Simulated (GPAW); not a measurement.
# A GW chain in GPAW: TiO2 (Anatase), part 2 of 2

Wanted: ground state, empty states, screening and self-energy for TiO2 (Anatase).

GPAW 26.7.0; LDA and many-body steps on it, plane waves. Known limits of the many-body steps: not at the basis limit.

So far. Step 3 (Bands along the symmetry lines): The gap is 2.020 eV, −0.047 eV from the run before at this level. Step 4 (Empty states on the mesh, 6×6×6 mesh, 239 bands): On this mesh the gap is 2.069 eV.

### 5. Screening and self-energy, 6×6×6 mesh, 106 bands, screening to 78 eV

G0W0 replaces the xc potential by the self-energy, built once from these orbitals. Only a window of levels is corrected, while the sums run over the empty bands that the input names.

This step: G0W0 on LDA, plane waves, PAW.

run.py

```python
import json
import numpy as np
from gpaw.mpi import world
from gpaw.response.g0w0 import G0W0

gw = G0W0('full.gpw',
    filename='gw',
    kpts=[0, 14, 26],
    bands=(22, 26),
    ecut=78,
    nbands=106,
    integrate_gamma='WS',
    ppa=True)
gw.calculate()
res = {mode: {k: v for k, v in r.items() if k != 'sigma_eskwn'}
       for mode, r in gw.all_results.items()}

if world.rank == 0:
    with open('result.json', 'w') as f:
        json.dump(res, f, default=lambda x: x.tolist())
```

On the command line:

```sh
mpirun -n 8 gpaw python run.py
```

Numbers of over 12 decimals in the logs are rounded to 6 here.

Log:

```text
Using integrator: PointIntegrator
FrequencyGridDescriptor(from 0.000+0.000j to 0.000+27.211j eV, 2 points)
Nonperiodic BCs:  [False False False]
Using integrator: PointIntegrator
FrequencyGridDescriptor(from 0.000+0.000j to 0.000+27.211j eV, 2 points)
Nonperiodic BCs:  [False False False]
  ___  _ _ _
 |   || | | |
 | | || | | |
 |__ ||_____|
 |___|

BZ k-points: Symmetries present (total): 8

  [... matrices ...]
216 k-points: 6 x 6 x 6 Monkhorst-Pack grid + [1/12,1/12,1/12]
30 k-points in the irreducible part of the Brillouin zone
       k-points in crystal coordinates                weights
   0:     0.00000000    0.00000000    0.00000000          1/216
   1:     0.16666667   -0.16666667    0.00000000          4/216
   2:     0.16666667   -0.16666667    0.16666667          4/216
   3:     0.16666667    0.00000000    0.00000000          8/216
   4:     0.16666667    0.16666667   -0.16666667          2/216
   5:     0.33333333   -0.33333333    0.00000000          4/216
   6:     0.33333333   -0.33333333    0.16666667          8/216
   7:     0.33333333   -0.33333333    0.33333333          4/216
   8:     0.33333333   -0.16666667    0.00000000         16/216
   9:     0.33333333   -0.16666667    0.16666667          8/216
          ...
  29:     0.50000000    0.50000000    0.50000000          1/216

Distributing spins, k-points and bands (1 x 3 x 4) over 8 processes
Number of blocks: 1

Quasi particle states:
k-points (IBZ indices): [0, 14, 26]
Band range: (22, 26)
  [... matrices ...]
Computational parameters:
Plane wave cut-off: 78 eV
Number of bands: 106
Coulomb cutoff: None
Broadening: 0.1 eV

fxc modes: GW
Kernel: RPA
Using Godby-Needs plasmon-pole approximation:
  Fitting energy: i*E0, E0 = 1.000 Hartree
Summing all q:

Calculating screened Coulomb potential
No Coulomb truncation
FrequencyGridDescriptor(from 0.000+0.000j to 0.000+27.211j eV, 2 points)
Removing empty qpoint cache files...

Calculating chi0 body with:
    Ground state adapter containing:
    Number of spins: 1
    Number of kpoints: 216
    Number of irreducible kpoints: 30
    Number of completely occupied states: 24
    Number of partially occupied states: 24
    Occupied states memory: 12.0 M / cpu

    Linear response parametrization:
    q_c: [1.3877787807814457e-17, 1.3877787807814457e-17, 1.3877787807814457e-17]
    Number of frequency points: 2
    Planewave cutoff: 78.0
    Number of bands: 106
    Number of planewaves: 103
    Broadening (eta): 1e-06
    comm.size: 8
    kncomm.size: 8
    blockcomm.size: 1

    Memory estimate of potentially large arrays:
        chi0_wGG: 0.323761 M / cpu
Integrating chi0 body.

Symmetries of q_c:
    Direct symmetries (Uq -> q): 8
    Indirect symmetries (TUq -> q): 8
In total 16 allowed symmetries.

  [... matrices ...]
30 groups of equivalent kpoints. 86.111111% reduction.

Integral kind: response function
Integrating chi0 head and wings.

Symmetries of q_c:
    Direct symmetries (Uq -> q): 8
    Indirect symmetries (TUq -> q): 8
In total 16 allowed symmetries.

  [... matrices ...]
30 groups of equivalent kpoints. 86.111111% reduction.

Integral kind: response function wings

Calculating chi0 body with:
    Ground state adapter containing:
    Number of spins: 1
    Number of kpoints: 216
    Number of irreducible kpoints: 30
    Number of completely occupied states: 24
    Number of partially occupied states: 24
[... the further q-points ...]

Results:
f:      Occupation numbers
eps:     KS-eigenvalues [eV]
vxc:     KS vxc [eV]
exx:     Exact exchange [eV]
sigma:   Self-energies [eV]
dsigma:  Self-energy derivatives
Z:       Renormalization factors
qp:      QP-energies [eV]

k-point 0 (0): (0.000, 0.000, 0.000)                GW
band       f     eps     vxc     exx   sigma  dsigma       Z      qp
                                                                   GW
  22   1.000   3.269 -20.473 -25.149   4.880  -0.323   0.756   3.423
  23   1.000   3.269 -20.473 -25.149   4.880  -0.323   0.756   3.423
  24   0.000   5.783 -21.088 -13.060  -5.293  -0.287   0.777   7.908
  25   0.000   6.555 -22.466 -13.432  -6.007  -0.311   0.763   8.863

k-point 1 (14): (0.333, 0.333, -0.333)                GW
band       f     eps     vxc     exx   sigma  dsigma       Z      qp
                                                                   GW
  22   1.000   3.578 -21.465 -25.938   4.801  -0.316   0.760   3.827
  23   1.000   3.578 -21.465 -25.938   4.801  -0.316   0.760   3.827
  24   0.000   5.965 -21.390 -13.123  -5.463  -0.292   0.774   8.135
  25   0.000   6.351 -22.075 -13.309  -5.818  -0.304   0.767   8.612

k-point 2 (26): (0.500, 0.500, 0.000)                GW
band       f     eps     vxc     exx   sigma  dsigma       Z      qp
                                                                   GW
  22   1.000   3.713 -21.090 -25.671   4.881  -0.320   0.757   3.941
  23   1.000   3.714 -21.090 -25.671   4.881  -0.320   0.757   3.941
  24   0.000   7.063 -23.044 -13.873  -6.086  -0.323   0.756   9.395
  25   0.000   7.063 -23.044 -13.873  -6.086  -0.323   0.756   9.395
```

The job ended after 5.7 min (8 MPI ranks of Arm Neoverse V2, shared host; peak memory 5.5 GiB).

Numbers from this step:

```yaml
g0w0_gap_on_the_points_computed: 3.967 eV
least_direct_g0w0_gap_on_the_computed_points: 4.308 eV
z_at_the_valence_top: 0.7574
z_at_the_conduction_bottom: 0.7769
starting_gap_on_the_mesh: 2.069 eV
k_of_the_valence_top: 0.5, 0.5, 0
k_of_the_conduction_bottom: 0, 0, 0
```

The gap on the mesh goes from 2.07 eV to 3.97 eV, a correction of +1.90 eV.

Limits: finite bands, cutoff and mesh. v1 is the top filled band, c1 the lowest empty one. The levels before and after the correction (eV, zero at the valence-band top of each column):

```csv
,conduction bottom,valence top
Kohn-Sham,2.07,0.00
G0W0,3.97,0.00
```

```csv
,level,energy (eV)
Kohn-Sham,Γ v2-v1,-0.445
Kohn-Sham,Γ c1,2.069
Kohn-Sham,Γ c2,2.841
Kohn-Sham,(0.5 0.5 0) v2-v1,0.000
Kohn-Sham,(0.5 0.5 0) c1-c2,3.349
G0W0,Γ v2-v1,-0.518
G0W0,Γ c1,3.967
G0W0,Γ c2,4.922
G0W0,(0.5 0.5 0) v2-v1,0.000
G0W0,(0.5 0.5 0) c1-c2,5.453
```

### 6. Where the time went

Times are wall times on 8 MPI ranks of Arm Neoverse V2, shared host, good to a factor of about two.

```csv
step,time,share,memory (GiB)
ground state,19 s,4 %,2.0
bands along the symmetry lines,15 s,3 %,2.0
empty states on the mesh,57 s,13 %,5.3
screening and self-energy,5.7 min,79 %,5.5
```

### 7. Summary of results

```yaml
lda_gap: 2.02 eV, indirect
g0w0_gap_on_the_mesh: 3.97 eV
g0w0_gap_over_the_zone_rigid_shift: 3.92 eV
gw_settings: 6×6×6 mesh, 106 bands, screening to 78 eV, Godby-Needs plasmon pole
known_limits: not at the basis limit
```

What this shows: G0W0 moves the gap on the mesh from 2.07 eV to 3.97 eV (+1.90 eV), with Z of 0.76 and 0.78 at the edges. The mesh misses the band edges by 0.05 eV in all; a rigid shift gives 3.92 eV for the zone. Only 3 of the mesh's irreducible points were corrected, so a valley elsewhere could overtake. The dearest step here is «screening and self-energy». Against experiment, by G0W0@LDA: the gap of 3.92 eV lies +0.62 eV from the measured 3.3 eV (optical, 2021); the gap of 3.92 eV lies +0.72 eV from the measured 3.2 eV (indirect, 2020); the gap of 3.92 eV lies +0.75 eV from the measured 3.17 eV (kind not stated, 2020); the direct gap of 4.31 eV lies +1.13 eV from the measured 3.18 ± 0.03 eV (direct, 300 K, 2022); the direct gap of 4.31 eV lies +0.33 eV from the measured 3.98 eV (electronic, quoted 2020). An exciton line or allowed optical edge lies below the quasiparticle gap by the binding energy; a forbidden edge can push the onset above it. The calculation has static nuclei and no excitons; a measured gap holds zero-point and thermal motion, which mostly lowers it. A miss this large is more than these effects usually give: tightly bound excitons can cover part of it, absorption edges can read low, one-shot GW can overshoot, and the runs shown don't tell these apart. Bands and cutoff are finite, so the gap is not at the basis limit. The miss can reach some tenths of an eV and take either sign; the mesh is an error of its own. These stock PAW sets were not made for GW. In the G0W0 run levels were corrected at 3 k points alone, so a gap called «on the mesh» is the least over those, and an edge elsewhere would be missed.

[Paths, hosts, dates, memory and timing lines, banners, echoed tables and standing remarks are left out of the program output.]

[Logs are printed without paths, hosts, clocks, repeated set-up lines and the standing remarks that a program may print on its own settings, such as how far it seeks lower states.]

[Runs of the session that timed out or met a known fault of the program may be left out.]

[Hosts, paths, dates, database ids (printed as entryN), source tags and the programs' standing remarks are cut or masked in the printed files.]
